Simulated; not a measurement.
# Hyperfine shifts in Li2FeSiO4 from spin-polarised DFT

Wanted: contact shifts and dipolar anisotropies of 7Li, 29Si and 17O in paramagnetic Li2FeSiO4 at 340 K.

Calculated with an electronic-structure code; DFT, PBEsol+U, plane-wave PAW, default files (PAW set soft_2), collinear spin, scalar-relativistic.

### Step 1. Starting point

The structure is orthorhombic, space group Pmn2_1 (No. 31). The conventional cell has a = 6.266 Å, b = 5.276 Å, c = 4.907 Å, α = 90.00°, β = 90.00°, γ = 90.00°. Nearest to Fe lie 4 O at 1.99 to 2.06 Å. Nearest to Si lie 4 O at 1.64 to 1.65 Å. Nearest to O lie 1 Si at 1.65 Å and 2 Li at 1.94 to 1.96 Å and 1 Fe at 1.99 Å. Nearest to O lie 1 Si at 1.65 Å and 2 Li at 1.95 Å and 1 Fe at 2.06 Å. Nearest to O lie 1 Si at 1.64 Å and 2 Li at 1.92 Å and 1 Fe at 2.03 Å. Li has 4 O at 1.92 to 1.96 Å nearest. Farther neighbours and most contacts between anions are not listed.

The cell is a computed entry of the Materials Project; it need not be the form that is stable at ambient conditions. The atoms were relaxed beforehand at this level of theory at fixed cell, with all moments parallel.

### Step 2. Saturated spin state

The hyperfine field is read from the state with all Fe moments parallel, which stands for the saturated paramagnet. A Hubbard U holds the open shell closer to the ion than the plain functional does, which changes how much spin reaches the ligands.

The input, input.yaml:

```yaml
crystal:
  lattice:
    - [4.9072884107, 0.0, 0.0]
    - [0.0, 6.26626978, 0.0]
    - [-0.0005978581, 0.0, 5.275972012]
  atoms:
    - { symbol: Fe, position: [0.4361467332, 0.0, 0.8222605367], spin: 4.0 }
    - { symbol: Fe, position: [0.9362278788, 0.5, 0.1777465686], spin: 4.0 }
    - { symbol: Si, position: [0.4504359568, 0.5, 0.8304966095] }
    - { symbol: Si, position: [0.9504323445, 0.0, 0.1695053796] }
    - { symbol: O, position: [0.8386443666, 0.2148928816, 0.3157499878] }
    - { symbol: O, position: [0.3386105288, 0.7148922765, 0.6842525591] }
    - { symbol: O, position: [0.3386105288, 0.2851077235, 0.6842525591] }
    - { symbol: O, position: [0.8386443666, 0.7851071184, 0.3157499878] }
    - { symbol: O, position: [0.8524145534, 0.0, 0.8709787547] }
    - { symbol: O, position: [0.352445788, 0.5, 0.1290138067] }
    - { symbol: O, position: [0.784597553, 0.5, 0.820010591] }
    - { symbol: O, position: [0.2846124321, 0.0, 0.1800073234] }
    - { symbol: Li, position: [0.9420287494, 0.2500663099, 0.668846118] }
    - { symbol: Li, position: [0.4420610878, 0.2499242637, 0.3311416775] }
    - { symbol: Li, position: [0.4420610878, 0.7500757363, 0.3311416775] }
    - { symbol: Li, position: [0.9420287494, 0.7499336901, 0.668846118] }
magnetization:
  spin_polarized: true
kpoints:
  mp_grid: { grid: [5, 4, 4] }
scf:
  lower_state_search: "off"
  occupations: { method: fermi_dirac, width: 0.02 }
hamiltonian:
  xc: pbesol
  hubbard: [{ species: Fe, l: d, u_eff: 4 }]
output:
  efg:
    contact_densities: true
    quadrupole_moments_barn: { O: -0.02558, Li: -0.0401 }
  forces: false
  write_density: true
  write_potential: true
  elf: true
  volumetric_format: npy
```

Started as:

```bash
dft run input.yaml --threads 4 --pin off --max-ram 8192MiB --backend cpu --events-out ev --progress --plain --runs-dir out
```

Numbers of over 12 decimals in the logs are rounded to 6 here.

Log:

```text
[a pick of lines, long numbers rounded; other set-up, energy and force rows are left out]
Functional definition: PBEsol
Crystal: 16 atoms, lattice volume = 162.238 Å³
Basis set: ecut = 420 eV, 3161 PW (Γ)
Symmetry: 2 space group operations
Magnetic group: BNS 6.18 (UNI 25), of the structure as read, at distance tolerance 5.5e-5 Å
k-points: 33 of 80 (time reversal used)
Functional: x = pbesol(κ = 0.804, μ = 0.123457), c = pbesol(β = 0.046)
SCF iter   1: F=—  HF=-15461.668240 eV  |F-HF|=—  |Δ(HF+E_count)|=         —  Δρ=2.01e-1 (↑7.47e-2 ↓2.01e-1)  dr2=1.17e2  dr2_m=7.63e0  M=7.539 μB ∫|m|=7.539 μB  β_m=0.30  ethr=3.10e-3  ⟨swp⟩=6.0  Hψ=18237  notcnv=0  defer=20
preconditioner: auto → Kerker (q_TF=auto, 2.517 Å⁻¹)  [metal: Δε(μ)=0.001 eV  Ē_g=14.411 eV  σ=0.020 eV  W_gap=0.02  n_scr=38 (ndim 8)  ℏωp=25.4 eV  f_vac=0.000  D(μ)=12.66/eV (n_scr^D=140)]
SCF iter   2: F=—  HF=-15451.323120 eV  |F-HF|=—  |Δ(HF+E_count)|=    1.03e1  Δρ=5.23e-2 (↑3.34e-2 ↓5.23e-2)  dr2=8.23e0  dr2_m=5.55e-1  M=8.000 μB ∫|m|=8.032 μB  β_m=0.30  ethr=3.10e-3  ⟨swp⟩=3.5  Hψ=10595  notcnv=0  defer=793
preconditioner: auto → Resta (q_TF=auto, 2.517 Å⁻¹)  ε∞=4.0  [insulator: Δε(μ)=0.460 eV  Ē_g=14.593 eV  σ=0.020 eV  W_gap=1.00  n_scr=38 (ndim 8)  ℏωp=25.4 eV  f_vac=0.000  D(μ)=0.00/eV (n_scr^D=0)  ε∞_Penn≈4.0]
SCF iter   3: F=—  HF=-15450.740310 eV  |F-HF|=—  |Δ(HF+E_count)|=   5.83e-1  Δρ=3.42e-2 (↑1.90e-2 ↓3.42e-2)  dr2=3.02e0  dr2_m=2.85e-1  M=8.000 μB ∫|m|=8.020 μB  β_m=0.30  ethr=3.10e-3  ⟨swp⟩=2.5  Hψ=8173  notcnv=0  defer=803
SCF iter   4: F=—  HF=-15450.821266 eV  |F-HF|=—  |Δ(HF+E_count)|=   8.10e-2  Δρ=1.71e-2 (↑1.35e-2 ↓1.71e-2)  dr2=5.29e-1  dr2_m=1.51e-1  M=8.000 μB ∫|m|=8.019 μB  β_m=0.30  ethr=3.02e-3  ⟨swp⟩=2.1  Hψ=7656  notcnv=0  defer=797
SCF iter   5: F=—  HF=-15451.101931 eV  |F-HF|=—  |Δ(HF+E_count)|=   2.81e-1  Δρ=1.24e-2 (↑8.53e-3 ↓1.24e-2)  dr2=2.11e-1  dr2_m=8.40e-2  M=8.000 μB ∫|m|=8.021 μB  β_m=0.60  ethr=5.29e-4  ⟨swp⟩=3.0  Hψ=5856  notcnv=0  defer=797
SCF iter   6: F=—  HF=-15451.514384 eV  |F-HF|=—  |Δ(HF+E_count)|=   4.12e-1  Δρ=4.87e-3 (↑4.87e-3 ↓3.85e-3)  dr2=6.49e-2  dr2_m=5.04e-3  M=8.000 μB ∫|m|=8.020 μB  β_m=0.58  ethr=2.11e-4  ⟨swp⟩=3.0  Hψ=8037  notcnv=0  defer=797
SCF iter   7: F=—  HF=-15451.513588 eV  |F-HF|=—  |Δ(HF+E_count)|=   7.96e-4  Δρ=1.02e-3 (↑1.02e-3 ↓9.46e-4)  dr2=5.51e-3  dr2_m=2.73e-4  M=8.000 μB ∫|m|=8.022 μB  β_m=0.65  ethr=6.49e-5  ⟨swp⟩=2.8  Hψ=9154  notcnv=0  defer=778
SCF iter   8: F=—  HF=-15451.515402 eV  |F-HF|=—  |Δ(HF+E_count)|=   1.81e-3  Δρ=5.65e-4 (↑3.66e-4 ↓5.65e-4)  dr2=1.20e-3  dr2_m=7.24e-5  M=8.000 μB ∫|m|=8.021 μB  β_m=0.76  ethr=5.51e-6  ⟨swp⟩=2.3  Hψ=6409  notcnv=0  defer=778
SCF iter   9: F=—  HF=-15451.516360 eV  |F-HF|=—  |Δ(HF+E_count)|=   9.58e-4  Δρ=3.34e-4 (↑1.56e-4 ↓3.34e-4)  dr2=1.80e-4  dr2_m=3.51e-5  M=8.000 μB ∫|m|=8.021 μB  β_m=0.88  ethr=1.20e-6  ⟨swp⟩=2.0  Hψ=6139  notcnv=0  defer=778
SCF iter  10: F=—  HF=-15451.516829 eV  |F-HF|=—  |Δ(HF+E_count)|=   4.68e-4  Δρ=2.26e-4 (↑6.31e-5 ↓2.26e-4)  dr2=3.74e-5  dr2_m=1.84e-5  M=8.000 μB ∫|m|=8.021 μB  β_m=0.94  ethr=1.80e-7  ⟨swp⟩=2.1  Hψ=7018  notcnv=0  defer=778
SCF iter  11: F=—  HF=-15451.517020 eV  |F-HF|=—  |Δ(HF+E_count)|=   1.91e-4  Δρ=1.98e-4 (↑9.24e-5 ↓1.98e-4)  dr2=5.07e-5  dr2_m=1.14e-5  M=8.000 μB ∫|m|=8.021 μB  β_m=0.97  ethr=3.74e-8  ⟨swp⟩=2.1  Hψ=7263  notcnv=0  defer=778
SCF iter  12: F=—  HF=-15451.517335 eV  |F-HF|=—  |Δ(HF+E_count)|=   3.15e-4  Δρ=1.31e-4 (↑8.90e-5 ↓1.31e-4)  dr2=4.71e-5  dr2_m=3.29e-6  M=8.000 μB ∫|m|=8.021 μB  β_m=0.92  ethr=3.74e-8  ⟨swp⟩=2.5  Hψ=7260  notcnv=0  defer=778
SCF iter  13: F=—  HF=-15451.517407 eV  |F-HF|=—  |Δ(HF+E_count)|=   7.21e-5  Δρ=5.93e-5 (↑4.35e-5 ↓5.93e-5)  dr2=4.72e-6  dr2_m=1.39e-6  M=8.000 μB ∫|m|=8.021 μB  β_m=0.96  ethr=3.74e-8  ⟨swp⟩=2.4  Hψ=7224  notcnv=0  defer=778
SCF iter  14: F=—  HF=-15451.517430 eV  |F-HF|=—  |Δ(HF+E_count)|=   2.34e-5  Δρ=5.43e-5 (↑2.66e-5 ↓5.43e-5)  dr2=3.96e-6  dr2_m=8.82e-7  M=8.000 μB ∫|m|=8.021 μB  β_m=0.98  ethr=4.72e-9  ⟨swp⟩=2.5  Hψ=7205  notcnv=0  defer=778
SCF iter  15: F=—  HF=-15451.517445 eV  |F-HF|=—  |Δ(HF+E_count)|=   1.46e-5  Δρ=3.65e-5 (↑1.42e-5 ↓3.65e-5)  dr2=1.38e-6  dr2_m=4.23e-7  M=8.000 μB ∫|m|=8.021 μB  β_m=0.99  ethr=3.96e-9  ⟨swp⟩=2.4  Hψ=7210  notcnv=0  defer=778
SCF iter  16: F=—  HF=-15451.517451 eV  |F-HF|=—  |Δ(HF+E_count)|=   5.90e-6  Δρ=2.71e-5 (↑1.60e-5 ↓2.71e-5)  dr2=1.37e-6  dr2_m=1.93e-7  M=8.000 μB ∫|m|=8.021 μB  β_m=1.00  ethr=1.38e-9  ⟨swp⟩=2.4  Hψ=7194  notcnv=0  defer=778
SCF iter  17: F=—  HF=-15451.517456 eV  |F-HF|=—  |Δ(HF+E_count)|=   5.05e-6  Δρ=2.53e-5 (↑2.53e-5 ↓2.34e-5)  dr2=2.54e-6  dr2_m=3.44e-8  M=8.000 μB ∫|m|=8.021 μB  β_m=0.74  ethr=1.37e-9  ⟨swp⟩=2.5  Hψ=7208  notcnv=0  defer=778
SCF iter  18: F=-15451.517456 eV  HF=-15451.517456 eV  |F-HF|=3.39e-8  |Δ(HF+E_count)|=   4.16e-7  Δρ=2.79e-6 (↑2.79e-6 ↓2.71e-6)  dr2=5.21e-8  dr2_m=1.16e-9  M=8.000 μB ∫|m|=8.021 μB  ethr=1.00e-10  ⟨swp⟩=10.8  Hψ=23078  notcnv=0
SCF 1 converged in 18 iterations: F = -15451.517456 eV  dr2 = 5.21e-8
SCF converged after 18 iterations
Magnetization: 8.0000 μB (54.0000 up, 46.0000 down)
Absolute magnetization: 8.0210 μB (∫|ρ↑−ρ↓|, with the PAW one-centre terms)
Per-site moments (μB) at R_I (Å): [(3.281788, 0.819930), (3.281854, 0.819964), (0.00358139, 0.676816), (0.00358013, 0.676850), (0.037440, 0.679016), (0.037450, 0.679015), (0.037450, 0.679015), (0.037440, 0.679016), (0.038826, 0.679295), (0.038822, 0.679302), (0.040522, 0.676816), (0.040524, 0.676850), (0.000789115, 0.791945), (0.000789057, 0.791882), (0.000789057, 0.791882), (0.000789115, 0.791945)]
Free energy (F): -15451.517456 eV
Fermi energy:    7.829240 eV
--- PAW observables at the nuclei: V_zz in 10²¹ V/m², potentials from the cell's mean, atoms counted from 1 ---
  atom   1  Fe V_zz =   -14.412324   η = 0.9087   by run symmetry: allowed
            electrostatic potential = -3201.418720 V   contact ρ = 100333.043065 e/Å³   contact ρ_s (e/Å³): all electrons -3.278218, valence +5.424213
  atom   2  Fe V_zz =   -14.418115   η = 0.9085   by run symmetry: allowed
            electrostatic potential = -3201.418860 V   contact ρ = 100333.042492 e/Å³   contact ρ_s (e/Å³): all electrons -3.278593, valence +5.423838
  atom   3  Si V_zz =    +0.321136   η = 0.3821   by run symmetry: allowed
            electrostatic potential = -1357.933056 V   contact ρ = 12754.053706 e/Å³   contact ρ_s (e/Å³): all electrons +0.111532, valence +0.115188
  atom   4  Si V_zz =    +0.320346   η = 0.3790   by run symmetry: allowed
            electrostatic potential = -1357.932806 V   contact ρ = 12754.053705 e/Å³   contact ρ_s (e/Å³): all electrons +0.111440, valence +0.115095
  atom   5  O  V_zz =    +5.086637   η = 0.5336   by run symmetry: allowed   C_q = -3.1462 MHz
            electrostatic potential = -621.136721 V   contact ρ = 2141.559214 e/Å³   contact ρ_s (e/Å³): all electrons +0.254126, valence +0.325129
  atom   6  O  V_zz =    +5.086480   η = 0.5331   by run symmetry: allowed   C_q = -3.1461 MHz
            electrostatic potential = -621.136962 V   contact ρ = 2141.559409 e/Å³   contact ρ_s (e/Å³): all electrons +0.254135, valence +0.325160
  atom   7  O  V_zz =    +5.086480   η = 0.5331   by run symmetry: allowed   C_q = -3.1461 MHz
            electrostatic potential = -621.136962 V   contact ρ = 2141.559409 e/Å³   contact ρ_s (e/Å³): all electrons +0.254135, valence +0.325160
  atom   8  O  V_zz =    +5.086637   η = 0.5336   by run symmetry: allowed   C_q = -3.1462 MHz
            electrostatic potential = -621.136721 V   contact ρ = 2141.559214 e/Å³   contact ρ_s (e/Å³): all electrons +0.254126, valence +0.325129
  atom   9  O  V_zz =    +4.436990   η = 0.7664   by run symmetry: allowed   C_q = -2.7444 MHz
            electrostatic potential = -621.244398 V   contact ρ = 2141.848911 e/Å³   contact ρ_s (e/Å³): all electrons +0.403657, valence +0.471932
  atom  10  O  V_zz =    +4.438727   η = 0.7654   by run symmetry: allowed   C_q = -2.7454 MHz
            electrostatic potential = -621.244524 V   contact ρ = 2141.848312 e/Å³   contact ρ_s (e/Å³): all electrons +0.403461, valence +0.471735
  atom  11  O  V_zz =    +3.987359   η = 0.8146   by run symmetry: allowed   C_q = -2.4663 MHz
            electrostatic potential = -621.405829 V   contact ρ = 2141.785769 e/Å³   contact ρ_s (e/Å³): all electrons +0.354331, valence +0.428251
  atom  12  O  V_zz =    +3.988411   η = 0.8144   by run symmetry: allowed   C_q = -2.4669 MHz
            electrostatic potential = -621.405628 V   contact ρ = 2141.785866 e/Å³   contact ρ_s (e/Å³): all electrons +0.354298, valence +0.428220
  atom  13  Li V_zz =    +0.034580   η = 0.7571   by run symmetry: allowed   C_q = -0.0335 MHz
            electrostatic potential = -170.087334 V   contact ρ = 93.124472 e/Å³   contact ρ_s (e/Å³): all electrons +0.001419, valence +0.001525
  atom  14  Li V_zz =    +0.034498   η = 0.7550   by run symmetry: allowed   C_q = -0.0335 MHz
            electrostatic potential = -170.087135 V   contact ρ = 93.124458 e/Å³   contact ρ_s (e/Å³): all electrons +0.001420, valence +0.001527
  atom  15  Li V_zz =    +0.034498   η = 0.7550   by run symmetry: allowed   C_q = -0.0335 MHz
            electrostatic potential = -170.087135 V   contact ρ = 93.124458 e/Å³   contact ρ_s (e/Å³): all electrons +0.001420, valence +0.001527
  atom  16  Li V_zz =    +0.034580   η = 0.7571   by run symmetry: allowed   C_q = -0.0335 MHz
            electrostatic potential = -170.087334 V   contact ρ = 93.124472 e/Å³   contact ρ_s (e/Å³): all electrons +0.001419, valence +0.001525
--- Band table (eV; the first three rows and the last of 66) ---
  k-point 0 ↑: bands = ["-81.5879", "-81.5878", "-48.6804", "-48.6803", "-47.7330", "-47.7328", "-46.8951", "-46.8949", "-36.1652", "-36.1566", "-36.1545", "-36.1457", "-12.9936", "-12.6569", "-11.5557", "-11.4752", "-11.4300", "-11.3594", "-11.3272", "-11.2045", "-0.6688", "-0.5888", "0.0481", "0.2005", "0.3494", "0.6966", "0.7303", "0.8664", "1.0853", "1.4288", "1.5213", "1.6444", "1.9831", "2.2533", "2.3697", "2.4 [...]
  k-point 1 ↑: bands = ["-81.5879", "-81.5878", "-48.6804", "-48.6803", "-47.7330", "-47.7328", "-46.8951", "-46.8949", "-36.1652", "-36.1567", "-36.1543", "-36.1458", "-12.9487", "-12.6751", "-11.5456", "-11.5188", "-11.4413", "-11.3694", "-11.3084", "-11.2085", "-0.7207", "-0.6114", "0.1738", "0.3193", "0.3288", "0.7181", "0.8047", "0.9603", "1.0558", "1.4124", "1.5468", "1.6116", "1.7804", "2.1122", "2.3450", "2.5 [...]
  k-point 2 ↑: bands = ["-81.5879", "-81.5878", "-48.6804", "-48.6803", "-47.7330", "-47.7328", "-46.8951", "-46.8949", "-36.1651", "-36.1568", "-36.1542", "-36.1459", "-12.8891", "-12.7083", "-11.5577", "-11.5327", "-11.4554", "-11.3732", "-11.2985", "-11.2142", "-0.7813", "-0.6177", "0.3262", "0.3521", "0.3861", "0.8311", "0.8905", "0.8975", "1.0232", "1.3953", "1.5195", "1.5287", "1.9712", "2.0112", "2.1543", "2.5 [...]
  k-point 32 ↓: bands = ["-77.4759", "-77.4759", "-44.0825", "-44.0824", "-43.7691", "-43.7690", "-43.3990", "-43.3989", "-36.1563", "-36.1563", "-36.1530", "-36.1529", "-12.5893", "-12.5888", "-11.4924", "-11.4856", "-11.2891", "-11.2753", "-11.2187", "-11.2117", "-0.4938", "-0.4925", "1.0502", "1.1068", "1.4033", "1.4246", "1.8587", "1.8995", "2.0309", "2.2382", "2.6023", "2.6193", "3.0609", "3.0736", "3.3728", "3. [...]
Occupation matrices written to <dir>
```

Run time: 87 s. Hardware: 4 threads of Arm Neoverse N1, shared host; peak memory 0.99 GiB.

The cell holds 8.00 μB on 2 Fe, so S = 2.00. The contact field is B = (2μ₀/3) μB ρ_s, 7.769 T for 1 e/Å³, and A_iso = γB/(2πS) sums over all ions. The valence part leaves out the polarisation of the shells that the files keep in the core (H has none; for Li and Na most or all inner electrons count as valence):

```csv
site,atom,atoms in cell,links to Fe,field (T),valence part (T),A_iso (MHz)
Li,13,4,4 Fe through links of 99 to 104° (4),0.0110,0.0119,0.0912
Si,3,2,4 Fe through links of 110 to 114° (2) and 119° (2),0.867,0.895,-3.67
O(1),5,4,bonded to 1 Fe at 1.99 Å,1.97,2.53,-5.70
O(2),9,2,bonded to 1 Fe at 2.06 Å,3.14,3.67,-9.05
O(3),11,2,bonded to 1 Fe at 2.03 Å,2.75,3.33,-7.95
```

Spin density in the ac plane at fractional y = 0.000, with atoms of Fe and Si and O within 0.2 Å of it.

Ten even steps from '0' (0.0 e/Å³) to '9' (6.9 e/Å³), each cell a mean:
```
00000000000000
00000352000000
00001594000000
00000141000000
00000000000000
00000000000000
00000000000000
00000000000000
00000000000000
00000000000000
00000000000000
00000000000000
00000000000000
00000000000000
00000000000000
```
Columns run along a (4.9 Å), rows up along c (5.3 Å). Atoms in or near the plane, at fractional coordinates: Fe at (0.44, 0.82), Si at (0.95, 0.17), O at (0.85, 0.87), O at (0.28, 0.18).

(Continued in part 2 of 2.)

[Logs are printed without paths, hosts, clocks, repeated set-up lines and the standing remarks that a program may print on its own settings, such as how far it seeks lower states.]

[Hosts, paths, dates, database ids (printed as entryN), source tags and the programs' standing remarks are cut or masked in the printed files.]
